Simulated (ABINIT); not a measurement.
A series of runs on TiO2 (Rutile).

```
Ti O
1.0
     4.59220    0.00000    0.00000
     0.00000    4.59220    0.00000
     0.00000    0.00000    2.95740
Ti O
2 4
Direct
  0.00000 0.00000 0.00000
  0.50000 0.50000 0.50000
  0.30496 0.30496 0.00000
  0.19504 0.80496 0.50000
  0.69504 0.69504 0.00000
  0.80496 0.19504 0.50000
```

The cell and positions come from the Crystallography Open Database and are kept as given unless a step says otherwise.

Binding of the lowest exciton below the direct gap on several meshes. The term is the screened Coulomb energy of one cell of the mesh. Program: ABINIT 10.8.3.

```tsv
run	mesh cell's Coulomb term (eV)	binding (eV)
8×8×14	0.1198	0.137
6×6×10	0.1624	0.174
6×6×8	0.1749	0.186
4×4×6	0.2523	0.253
4×4×4	0.2888	0.268
```

**Question.** Fit the values against the mesh cell's Coulomb term by a straight line and predict the withheld run, 8×8×12 (mesh cell's Coulomb term = 0.1262). How good is the prediction?

Least squares: the means are x = 0.1997 and y = 0.203 eV; Σ(x − x̄)(y − ȳ) = 0.0152 and Σ(x − x̄)² = 0.01909, so the slope is 0.7961.

binding: 0.044 +0.7961 x eV, with an r.m.s. residual of 0.005 eV. It predicts 0.145 eV; the run gave 0.143 eV, a miss of −0.002 eV, 2 % of the range of the series. The prediction is good.

With all rows in place the slope between neighbours lies between +0.4004 and +1.019, so the series is no line and its intercept is not to be trusted; the two rows nearest to it give 0.014 eV.

The binding follows the mesh's own term while the mesh is too coarse to resolve the exciton, and levels off only beyond that, so no converged binding can be read from this line.

Limits: not at the basis limit; coarse k mesh.

Wall times in the study that this comes from, which may hold more runs than are used here (ABINIT, LDA, TiO2, 6 atoms, cutoff 38 Ha), all on 4 MPI ranks of Arm Neoverse V1, shared host:

| run | k-mesh | bands | empty bands | screening cutoff | wall time |
| --- | --- | --- | --- | --- | --- |
| SCF | 4×4×8 | – | – | – | 72 s |
| states at fixed density | 4×4×4 | 106 | – | – | 72 s |
| BSE | 4×4×4 | 25 | 1 | 3 Ha | 5.5 s |
| states at fixed density | 4×4×6 | 36 | – | – | 23 s |
| BSE | 4×4×6 | 25 | 1 | 3 Ha | 7.1 s |
| states at fixed density | 6×6×8 | 36 | – | – | 49 s |
| BSE | 6×6×8 | 25 | 1 | 3 Ha | 20 s |
| states at fixed density | 6×6×10 | 36 | – | – | 57 s |
| BSE | 6×6×10 | 25 | 1 | 3 Ha | 32 s |
| states at fixed density | 8×8×12 | 36 | – | – | 1.7 min |
| BSE | 8×8×12 | 25 | 1 | 3 Ha | 98 s |
| states at fixed density | 8×8×14 | 36 | – | – | 1.8 min |
| BSE | 8×8×14 | 25 | 1 | 3 Ha | 2.2 min |

Each time is that of one step. Some steps read the files of earlier runs, which need not all be listed here.

[Paths, hosts, dates, memory and timing lines, banners, echoed tables and standing remarks are left out of the program output.]

[Logs are printed without paths, hosts, clocks, repeated set-up lines and the standing remarks that a program may print on its own settings, such as how far it seeks lower states.]

[Runs of the session that timed out or met a known fault of the program may be left out.]

[Hosts, paths, dates, database ids (printed as entryN), source tags and the programs' standing remarks are cut or masked in the printed files.]

[G0W0 gaps are taken among the corrected bands and points alone; a level outside them can change the order at an edge.]

[Where the unnamed code stands beside ABINIT at settings called matched, ABINIT's density can come from a denser mesh and the files from another edition; pairs whose starting gaps differed by over 0.03 eV were left out, so agreement reads better than it is.]
